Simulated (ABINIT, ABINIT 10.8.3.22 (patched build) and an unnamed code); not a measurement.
# Excitons of Li2HN (R3m) on ever denser meshes

Wanted: excitons and ε₂ of Li2HN (R3m), with cost.

Calculated with ABINIT 10.8.3.22 (patched build) and the unnamed code; PBEsol and many-body steps on it, plane waves.

## 1. The starting structure

It takes space group R3m (No. 160, trigonal). The conventional cell has a = 3.603 Å, b = 3.603 Å, c = 9.097 Å, α = 90.00°, β = 90.00°, γ = 120.00°. Nearest to Li lie 1 H at 1.76 Å and 3 N at 2.09 Å. Li has 4 N at 2.07 to 2.29 Å and 3 H at 2.08 Å nearest. Nearest to H lie 1 N at 1.03 Å and 4 Li at 1.76 to 2.08 Å. Nearest to N lie 1 H at 1.03 Å and 7 Li at 2.07 to 2.29 Å. Farther neighbours and most contacts between anions are not listed.

The cell and positions are those that the Materials Project relaxed with its own functionals (PBE, PBE+U or r2SCAN), kept fixed.

## 2. Empty states on the mesh, 4×4×4 mesh, 33 bands

This step: ABINIT 10.8.3.22 (patched build); DFT, PBEsol, plane waves, norm-conserving pseudopotentials.

The sums over transitions need many empty states on a uniform mesh; this step solves for them.

run.abi reads:

```
acell 3*1.0 Angstrom
rprim 
  1.801550854310 1.040125870694 3.032341226900
  -1.801550854310 1.040125870694 3.032341226900
  0.000000000000 -2.080251741389 3.032341226900
ntypat 3
znucl 3 1 7
natom 4
typat 1 1 2 3
xred 
  0.282210000000 0.282210000000 0.282210000000
  0.747246000000 0.747246000000 0.747246000000
  0.088517000000 0.088517000000 0.088517000000
  0.975026000000 0.975026000000 0.975026000000
pp_dirpath "pseudos"
pseudos "Li.upf, H.upf, N.upf"
ecut 36
ngkpt 4 4 4
nshiftk 1
shiftk 0 0 0
kptopt 1
chksymbreak 0
iscf -2
irdden 1
istwfk *1
nband 33
nbdbuf 4
tolwfr 1e-09
nstep 60
prtvol 0
indata_prefix "in"
outdata_prefix "out"
tmpdata_prefix "tmp"
```

Run with:

```console
$ abinit run.abi > log
```

Numbers of over 12 decimals in the logs are rounded to 6 here.

The program printed:

```text
.Version 10.8.3.22 of ABINIT. v10.8.2 released Aug 2026.

 Symmetries : space group R3 m (#160); Bravais hR (rhombohedral)
[... echo of the input left out ...]
== DATASET  1 ==================================================================
-   mpi_nproc: 1, omp_nthreads: -1 (-1 if OMP is not activated)

--- !DatasetInfo
iteration_state: {dtset: 1, }
dimensions: {natom: 4, nkpt: 13, mband: 33, nsppol: 1, nspinor: 1, nspden: 1, mpw: 2393, }
cutoff_energies: {ecut:  36.0, pawecutdg:  -1.0, }
[...]
0.86037    0.88420    0.88420    0.90234    1.12113    1.34539    1.34539    1.42527
   1.42527    1.44335    1.44335    1.48238    1.51737    1.59375    1.59375    1.71479
   1.75002
 prteigrs : prtvol=0 or 1, do not print more k-points.

== END DATASET(S) ==============================================================
================================================================================

 -outvars: echo values of variables after computation  --------
            nband          33
             nkpt          13
          spgroup         160
 [... the other variables as echoed above ...]

 Calculation completed.
```

The job ended after 15 s (1 MPI rank of Arm Neoverse V1, shared host; peak memory 0.07 GiB).

Numbers from this step:

```
gap                                                           : 2.408 eV
k of the valence top                                          : 0, 0, 0
k of the conduction bottom                                    : 0, 0, 0
least direct gap                                              : 2.408 eV
k points computed                                             : 13
lowest point of the top converged band, above the valence top : 37.80 eV
```

On this mesh the gap is 2.408 eV.

The density comes from a self-consistent run that is not shown.

## 3. Screening, 4×4×4 mesh, 29 bands, screening to 98 eV

The RPA dielectric matrix is built and inverted for each q.

This step: RPA screening on PBEsol, plane waves, norm-conserving pseudopotentials.

run.abi, as its differences from that of step 2:

```diff
@@ -22,10 +22,11 @@
 chksymbreak 0
-iscf -2
-irdden 1
 istwfk *1
-nband 33
-nbdbuf 4
-tolwfr 1e-09
-nstep 60
-prtvol 0
+occopt 1
+irdwfk 1
+optdriver 3
+nband 29
+ecuteps 3.6
+inclvkb 2
+awtr 1
+symchi 1
 indata_prefix "in"
```

Run with:

```console
$ abinit run.abi > log
```

The program printed:

```text
.Version 10.8.3.22 of ABINIT. v10.8.2 released Aug 2026.

 Symmetries : space group R3 m (#160); Bravais hR (rhombohedral)
[... echo of the input left out ...]
== DATASET  1 ==================================================================
-   mpi_nproc: 1, omp_nthreads: -1 (-1 if OMP is not activated)

--- !DatasetInfo
iteration_state: {dtset: 1, }
dimensions: {natom: 4, nkpt: 13, mband: 29, nsppol: 1, nspinor: 1, nspden: 1, mpw: 2393, }
cutoff_energies: {ecut:  36.0, pawecutdg:  -1.0, }
[...]
--------------------------------------------------------------------------------
[... chi0 elements left out ...]
 For q-point:  0.000010 0.000020 0.000030
  dielectric constant =   3.6441
  dielectric constant without local fields =   4.1439

  Average fulfillment of the sum rule on Im[epsilon] for q-point    1 :     41.26  [%]
[... wings left out ...]
  q-point number  2        q = ( 0.250000, 0.000000, 0.000000) [r.l.u.]
--------------------------------------------------------------------------------
[... chi0 elements left out ...]
  Average fulfillment of the sum rule on Im[epsilon] for q-point    2 :     61.60  [%]

 [... 11 further q-points ...]
```

Run time: 14 s. Hardware: 1 MPI rank; peak memory 0.16 GiB.

This step gave:

- ε∞ with local fields, on this mesh, along the program's q direction: 3.644
- the same without local fields: 4.144
- plasma frequency: 22.03 eV
- plane waves in the screening matrix: 65

Local fields lower ε∞ by 12 %. On a Γ-centred mesh this coarse the value itself is usually too large, while a short band sum pulls it down.

## 4. Self-energy, 4×4×4 mesh, 29 bands, screening to 98 eV

The self-energy is evaluated for the states that the input lists, and the levels follow from it, in one-shot runs by the linearised quasiparticle equation.

This step: G0W0 on PBEsol, plane waves, norm-conserving pseudopotentials.

run.abi, as its differences from that of step 3:

```diff
@@ -25,8 +25,15 @@
 irdwfk 1
-optdriver 3
+optdriver 4
 nband 29
+gwcalctyp 0
+ecutsigx 36
+symsigma 1
+nkptgw 1
+kptgw 
+  0.0000000000 0.0000000000 0.0000000000
+bdgw 
+  5 8
 ecuteps 3.6
-inclvkb 2
-awtr 1
-symchi 1
+irdscr 1
+ppmodel 1
 indata_prefix "in"
```

Run with:

```console
$ abinit run.abi > log
```

The program printed:

```text
.Version 10.8.3.22 of ABINIT. v10.8.2 released Aug 2026.

 Symmetries : space group R3 m (#160); Bravais hR (rhombohedral)
[... echo of the input left out ...]
== DATASET  1 ==================================================================
-   mpi_nproc: 1, omp_nthreads: -1 (-1 if OMP is not activated)

--- !DatasetInfo
iteration_state: {dtset: 1, }
dimensions: {natom: 4, nkpt: 13, mband: 29, nsppol: 1, nspinor: 1, nspden: 1, mpw: 2393, }
cutoff_energies: {ecut:  36.0, pawecutdg:  -1.0, }
[...]
6   1.344 -15.942 -19.982   3.460   0.774  -0.292 -16.391  -0.449   0.895
        7   3.753 -10.253  -5.816  -3.190   0.820  -0.219  -9.230   1.023   4.775
        8   8.129  -9.332  -4.079  -3.574   0.825  -0.213  -7.947   1.384   9.513

== END DATASET(S) ==============================================================
================================================================================

 -outvars: echo values of variables after computation  --------
           etotal      0.0000000000E+00
            nband          29
             nkpt          13
          spgroup         160
 [... the other variables as echoed above ...]

 Calculation completed.
```

Elapsed: 2.7 s, on 1 MPI rank; peak memory 0.17 GiB.

Numbers from this step:

| Property | Result |
| --- | --- |
| G0W0 gap on the points computed | 3.880 eV |
| starting gap on the mesh | 2.408 eV |
| k of the valence top | 0, 0, 0 |
| k of the conduction bottom | 0, 0, 0 |
| least direct G0W0 gap on the computed points | 3.880 eV |

The gap on the mesh goes from 2.41 eV to 3.88 eV, a correction of +1.47 eV.

The gap opens by 1.472 eV; the next steps shift the empty bands rigidly by 1.472 eV.

## 5. Excitons

Light makes an electron and a hole together. The Bethe-Salpeter equation adds their screened attraction and their exchange, in a window of bands around the gap.

This step: Bethe-Salpeter equation on PBEsol with a scissors shift, plane waves, norm-conserving pseudopotentials.

run.abi, as its differences from that of step 4:

```diff
@@ -25,15 +25,17 @@
 irdwfk 1
-optdriver 4
-nband 29
-gwcalctyp 0
-ecutsigx 36
-symsigma 1
-nkptgw 1
-kptgw 
-  0.0000000000 0.0000000000 0.0000000000
-bdgw 
-  5 8
+optdriver 99
+bs_calctype 1
+mbpt_sciss 1.472 eV
+bs_loband 4
+nband 8
+bs_exchange_term 1
+bs_coulomb_term 11
+bs_coupling 0
+bs_algorithm 1
+bs_freq_mesh 0 10 0.1 eV
+zcut 0.15 eV
 ecuteps 3.6
+ecutwfn 18
+inclvkb 2
 irdscr 1
-ppmodel 1
 indata_prefix "in"
```

Run with:

```console
$ abinit run.abi > log
```

The program printed:

```text
.Version 10.8.3.22 of ABINIT. v10.8.2 released Aug 2026.

 Symmetries : space group R3 m (#160); Bravais hR (rhombohedral)
[... echo of the input left out ...]
== DATASET  1 ==================================================================
-   mpi_nproc: 1, omp_nthreads: -1 (-1 if OMP is not activated)

--- !DatasetInfo
iteration_state: {dtset: 1, }
dimensions: {natom: 4, nkpt: 13, mband: 8, nsppol: 1, nspinor: 1, nspden: 1, mpw: 875, }
cutoff_energies: {ecut:  18.0, pawecutdg:  -1.0, }
electrons: {nelect:   1.20000000E+01, charge:   0.00000000E+00, occopt:   1.00000000E+00, tsmear:   1.00000000E-02, }

 Exciton: Calculation of dielectric properties by solving the Bethe-Salpeter equation
 in frequency domain and reciprocal space on a transitions basis set.
 Based on a program developed by L. Reining, V. Olevano, F. Sottile,
 S. Albrecht, and G. Onida. Incorporated in ABINIT by M. Giantomassi.

.Using double precision arithmetic ; gwpc =  8

[... cell and pseudopotentials left out ...]
--------------------------------------------------------------------------------

 ==== K-mesh for the wavefunctions ====
 Number of points in the irreducible wedge :    13
[... list of points left out ...]
 Together with  6 symmetry operations and time-reversal symmetry
 yields    64 points in the full Brillouin Zone.

 ==== Q-mesh for the screening function ====
 Number of points in the irreducible wedge :    13
[... list of points left out ...]
 Together with  6 symmetry operations and time-reversal symmetry
 yields    64 points in the full Brillouin Zone.

 vcoul_init : cutoff-mode = AUXILIARY_FUNCTION
 q-points for optical limit:   1
     1)      0.000010    0.000020    0.000030
 setmesh: FFT mesh size selected  =    20x   20x   20
          total number of points  =         8000

 ==== Fundamental parameters for the solution of the Bethe-Salpeter equation: ====
 Algorithm: Direct diagonalization.
 Dimension of the v, W matrices,  npweps  = 65
 Cutoff for the wavefunctions,    npwwfn  = 875
 Number of k-points in the IBZ,   nkibz   = 13
 Highest empty band included,     nband   = 8
 === Spin UP ===
 Number of resonant transitions          384
 Lowest occupied state                   4
 Highest occupied state                  6
 Lowest unoccupied state                 7
 Highest unoccupied state                8
 Minimum frequency [eV]           Emin    =   0.00
 Maximum frequency [eV]           Emax    =  10.00
 Frequency step [eV]              dE      =   0.10
 Lorentzian broadening [eV]       eta     =   0.15
 RPA L0 with KS energies and KS wavefunctions
 Scissors operator energy [eV] =          1.47
 Local fields effects (v term) included
 Excitonic effects (W term) included
 Full W_GG' included
 W is read from an external SCR file
 Resonant-only calculation (Hermitian case)

 Calculating epsilon_Macro(q-->0,w), along the following directions:
 q = (  0.887712  0.000000  0.000000) [r.l.u.]
 q = (  0.000000  0.887712  0.000000) [r.l.u.]
 q = (  0.000000  0.000000  0.887712) [r.l.u.]
 q = (  0.541833 -0.541833  0.000000) [r.l.u.]
 q = (  0.312827  0.312827 -0.625655) [r.l.u.]
 q = (  0.912005  0.912005  0.912005) [r.l.u.]
 Number of electrons calculated from density =   11.9893; Expected =   12.0000
 average of density, n =  0.052112
 r_s =    1.6608
 omega_plasma =   22.0203 [eV]

. Writing resonant excitonic Hamiltonian on file out_BSR; file size=   0.00 [Gb].
 Direct diagonalization of the resonant excitonic Hamiltonian, Matrix size= 384
. Using LAPACK sequential version.
 Excitonic eigenvalues in eV up to n=   32
   3.00041   3.00128   4.30115   4.30398   4.53800   4.56522   4.56630   4.61683
   4.68901   4.69029   4.75160   4.75510   4.75574   4.81507   4.81578   4.94153
   4.96848   4.97428   5.00682   5.00741   5.01268   5.02388   5.02462   5.02836
   5.24344   5.24368   5.25600   5.26484   5.26906   5.28393   5.59198   5.59709

 First excitonic eigenvalue=    3.00 [eV]
 Last  excitonic eigenvalue=   14.18 [eV]

 GW  direct gap       3.88  0.00 [eV]
 EXC direct gap       3.00  0.00 [eV]
 EXC binding energy   0.88  0.00 [eV]

 Excitonic eigenvalues up to the GW energy gap [eV]
  1 (  3.00  0.00)
  2 (  3.00  0.00)

 Macroscopic dielectric function:
 omega [eV] <KS_RPA_nlf>  <GW_RPA_nlf>  <BSE>
   0.0000   3.1696   0.0000   2.6859   0.0000   3.1595   0.0000
   0.1000   3.1707   0.0033   2.6863   0.0012   3.1604   0.0029
   0.2000   3.1740   0.0066   2.6875   0.0024   3.1634   0.0059
   0.3000   3.1795   0.0100   2.6895   0.0036   3.1682   0.0089
   0.4000   3.1872   0.0136   2.6923   0.0049   3.1751   0.0119
   0.5000   3.1974   0.0173   2.6960   0.0062   3.1840   0.0151
   0.6000   3.2101   0.0212   2.7005   0.0074   3.1951   0.0184
   0.7000   3.2254   0.0255   2.7059   0.0088   3.2085   0.0219
   0.8000   3.2437   0.0301   2.7121   0.0101   3.2242   0.0256
   0.9000   3.2652   0.0352   2.7193   0.0115   3.2424   0.0296

 Writing KS-RPA macroscopic dielectric function without local fields to file: out_RPA_NLF_MDF
 Writing GW-RPA macroscopic dielectric function without local fields to file: out_GW_NLF_MDF
 Writing EXC Macroscopic dielectric function to file: out_EXC_MDF

== END DATASET(S) ==============================================================
================================================================================

 -outvars: echo values of variables after computation  --------
           etotal      0.0000000000E+00
            nband           8
             nkpt          13
          spgroup         160
 [... the other variables as echoed above ...]

 Calculation completed.
```

The job ended after 8.1 s (1 MPI rank; peak memory 0.09 GiB).

This step gave:

- direct gap of the transition levels: 3.880 eV
- transitions in the window: 384
- first strong exciton (over a fiftieth of the strongest listed): 3.000 eV
- lowest state: 3.000 eV
- binding of the lowest state below the direct gap: 0.8796 eV
- Coulomb term of one mesh cell: 0.8652 eV

The binding is 1.0 times the screened Coulomb term of one mesh cell (0.87 eV), so it is not shown settled.

The lowest state lies at 3.000 eV, 0.880 eV under the direct gap.

Lines within 3 meV are set at the lowest of them, and the highest group, which the list may cut short, is left out. Lines of the exciton spectrum (strongest = 100):

| position (eV) | lines merged | oscillator strength, relative |
| --- | --- | --- |
| 3.000 | 2 | 77 |
| 4.301 | 2 | 100 |
| 4.538 | 1 | 0.0 |
| 4.565 | 2 | 0.4 |
| 4.617 | 1 | 0.0 |
| 4.689 | 2 | 3.6 |
| 4.752 | 1 | 5.8 |
| 4.755 | 2 | 20 |
| 4.815 | 2 | 8.7 |

Mean over the three Cartesian directions of q; broadening 0.15 eV; transition window only. Limits: finite bands, cutoff and mesh; coarse k mesh; exciton not shown settled in the k mesh. The ε₂ by photon energy; read off at these points:

| photon energy (eV) | BSE | no electron-hole interaction | Kohn-Sham, no shift |
| --- | --- | --- | --- |
| 0.00 | 0 | 0 | 0 |
| 0.30 | 0.00847 | 0.0036 | 0.00953 |
| 0.70 | 0.0209 | 0.00863 | 0.0241 |
| 1.00 | 0.0322 | 0.0127 | 0.0385 |
| 1.40 | 0.0528 | 0.0192 | 0.0701 |
| 1.70 | 0.0769 | 0.0251 | 0.122 |
| 2.10 | 0.140 | 0.0356 | 0.427 |
| 2.40 | 0.264 | 0.0470 | 2.00 |
| 2.80 | 1.32 | 0.0730 | 0.373 |
| 3.00 | 3.54 | 0.0966 | 0.283 |
| 3.10 | 2.52 | 0.114 | 0.282 |
| 3.40 | 0.639 | 0.229 | 0.394 |
| 3.80 | 0.643 | 1.58 | 1.55 |
| 4.10 | 1.91 | 0.722 | 3.44 |
| 4.30 | 4.93 | 0.355 | 4.31 |
| 4.50 | 2.60 | 0.286 | 3.06 |
| 4.80 | 4.01 | 0.353 | 1.80 |
| 4.90 | 4.80 | 0.422 | 2.04 |
| 5.20 | 2.25 | 1.09 | 5.25 |
| 5.50 | 1.96 | 3.07 | 3.09 |
| 5.80 | 4.69 | 4.38 | 2.50 |
| 5.90 | 4.44 | 3.78 | 2.57 |
| 6.20 | 3.14 | 1.98 | 2.52 |
| 6.60 | 2.29 | 4.99 | 1.40 |
| 6.90 | 1.88 | 3.35 | 2.24 |
| 7.20 | 3.53 | 2.60 | 2.65 |
| 7.30 | 4.01 | 2.51 | 3.70 |
| 7.60 | 3.79 | 2.65 | 3.80 |
| 7.90 | 3.33 | 1.51 | 4.42 |
| 8.30 | 1.82 | 2.36 | 2.50 |
| 8.60 | 2.71 | 2.09 | 3.13 |
| 9.00 | 2.54 | 4.00 | 3.54 |
| 9.30 | 2.04 | 4.26 | 1.67 |
| 9.70 | 1.44 | 2.42 | 0.992 |
| 10.00 | 0.720 | 3.52 | 0.708 |

## 6. Triplet (no exchange term)

run.abi, as its differences from that of step 5:

```diff
@@ -28,5 +28,5 @@
 mbpt_sciss 1.472 eV
-bs_loband 4
+bs_loband 5
 nband 8
-bs_exchange_term 1
+bs_exchange_term 0
 bs_coulomb_term 11
@@ -34,3 +34,3 @@
 bs_algorithm 1
-bs_freq_mesh 0 10 0.1 eV
+bs_freq_mesh 0 8 0.05 eV
 zcut 0.15 eV
```

Run with:

```console
$ abinit run.abi > log
```

The program printed:

```text
.Version 10.8.3.22 of ABINIT. v10.8.2 released Aug 2026.

 Symmetries : space group R3 m (#160); Bravais hR (rhombohedral)
[... echo of the input left out ...]
== DATASET  1 ==================================================================
-   mpi_nproc: 1, omp_nthreads: -1 (-1 if OMP is not activated)

--- !DatasetInfo
iteration_state: {dtset: 1, }
dimensions: {natom: 4, nkpt: 13, mband: 8, nsppol: 1, nspinor: 1, nspden: 1, mpw: 875, }
cutoff_energies: {ecut:  18.0, pawecutdg:  -1.0, }
electrons: {nelect:   1.20000000E+01, charge:   0.00000000E+00, occopt:   1.00000000E+00, tsmear:   1.00000000E-02, }

 Exciton: Calculation of dielectric properties by solving the Bethe-Salpeter equation
 in frequency domain and reciprocal space on a transitions basis set.
 Based on a program developed by L. Reining, V. Olevano, F. Sottile,
 S. Albrecht, and G. Onida. Incorporated in ABINIT by M. Giantomassi.

.Using double precision arithmetic ; gwpc =  8

[... cell and pseudopotentials left out ...]
--------------------------------------------------------------------------------

 ==== K-mesh for the wavefunctions ====
 Number of points in the irreducible wedge :    13
[... list of points left out ...]
 Together with  6 symmetry operations and time-reversal symmetry
 yields    64 points in the full Brillouin Zone.

 ==== Q-mesh for the screening function ====
 Number of points in the irreducible wedge :    13
[... list of points left out ...]
 Together with  6 symmetry operations and time-reversal symmetry
 yields    64 points in the full Brillouin Zone.

 vcoul_init : cutoff-mode = AUXILIARY_FUNCTION
 q-points for optical limit:   1
     1)      0.000010    0.000020    0.000030
 setmesh: FFT mesh size selected  =    20x   20x   20
          total number of points  =         8000

[...]
q = (  0.912005  0.912005  0.912005) [r.l.u.]
 Number of electrons calculated from density =   11.9893; Expected =   12.0000
 average of density, n =  0.052112
 r_s =    1.6608
 omega_plasma =   22.0203 [eV]

. Writing resonant excitonic Hamiltonian on file out_BSR; file size=   0.00 [Gb].
 Direct diagonalization of the resonant excitonic Hamiltonian, Matrix size= 256
. Using LAPACK sequential version.
 Excitonic eigenvalues in eV up to n=   32
   2.94764   2.94846   4.14553   4.14849   4.53798   4.55072   4.55202   4.61658
   4.66395   4.66596   4.73270   4.73468   4.75170   4.80104   4.80204   4.85929
   4.94765   4.95466   5.00129   5.00183   5.01263   5.01877   5.01952   5.02830
   5.15641   5.22759   5.22807   5.25630   5.26128   5.26666   5.55380   5.55735

 First excitonic eigenvalue=    2.95 [eV]
 Last  excitonic eigenvalue=    9.99 [eV]

 GW  direct gap       3.88  0.00 [eV]
 EXC direct gap       2.95  0.00 [eV]
 EXC binding energy   0.93  0.00 [eV]

 Excitonic eigenvalues up to the GW energy gap [eV]
  1 (  2.95  0.00)
  2 (  2.95  0.00)

 Macroscopic dielectric function:
 omega [eV] <KS_RPA_nlf>  <GW_RPA_nlf>  <BSE>
   0.0000   2.8150   0.0000   2.3834   0.0000   2.8627   0.0000
   0.0500   2.8153   0.0016   2.3835   0.0006   2.8630   0.0016
   0.1000   2.8161   0.0031   2.3837   0.0011   2.8638   0.0031
[...]
0.4000   2.8318   0.0129   2.3893   0.0045   2.8794   0.0128
   0.4500   2.8364   0.0147   2.3909   0.0051   2.8839   0.0145

 Writing KS-RPA macroscopic dielectric function without local fields to file: out_RPA_NLF_MDF
 Writing GW-RPA macroscopic dielectric function without local fields to file: out_GW_NLF_MDF
 Writing EXC Macroscopic dielectric function to file: out_EXC_MDF

== END DATASET(S) ==============================================================
================================================================================

 -outvars: echo values of variables after computation  --------
           etotal      0.0000000000E+00
            nband           8
             nkpt          13
          spgroup         160
 [... the other variables as echoed above ...]

 Calculation completed.
```

Run time: 5 s. Hardware: 1 MPI rank; peak memory 0.09 GiB.

The lowest triplet lies at 2.948 eV; without spin-orbit coupling triplets are dark, so no spectrum is read.

[end of part 1 of 3]

[Paths, hosts, dates, memory and timing lines, banners, echoed tables and standing remarks are left out of the program output.]

[Logs are printed without paths, hosts, clocks, repeated set-up lines and the standing remarks that a program may print on its own settings, such as how far it seeks lower states.]

[Runs of the session that timed out or met a known fault of the program may be left out.]

[Hosts, paths, dates, database ids (printed as entryN), source tags and the programs' standing remarks are cut or masked in the printed files.]

[G0W0 gaps are taken among the corrected bands and points alone; a level outside them can change the order at an edge.]

[Where the unnamed code stands beside ABINIT at settings called matched, ABINIT's density can come from a denser mesh and the files from another edition; pairs whose starting gaps differed by over 0.03 eV were left out, so agreement reads better than it is.]
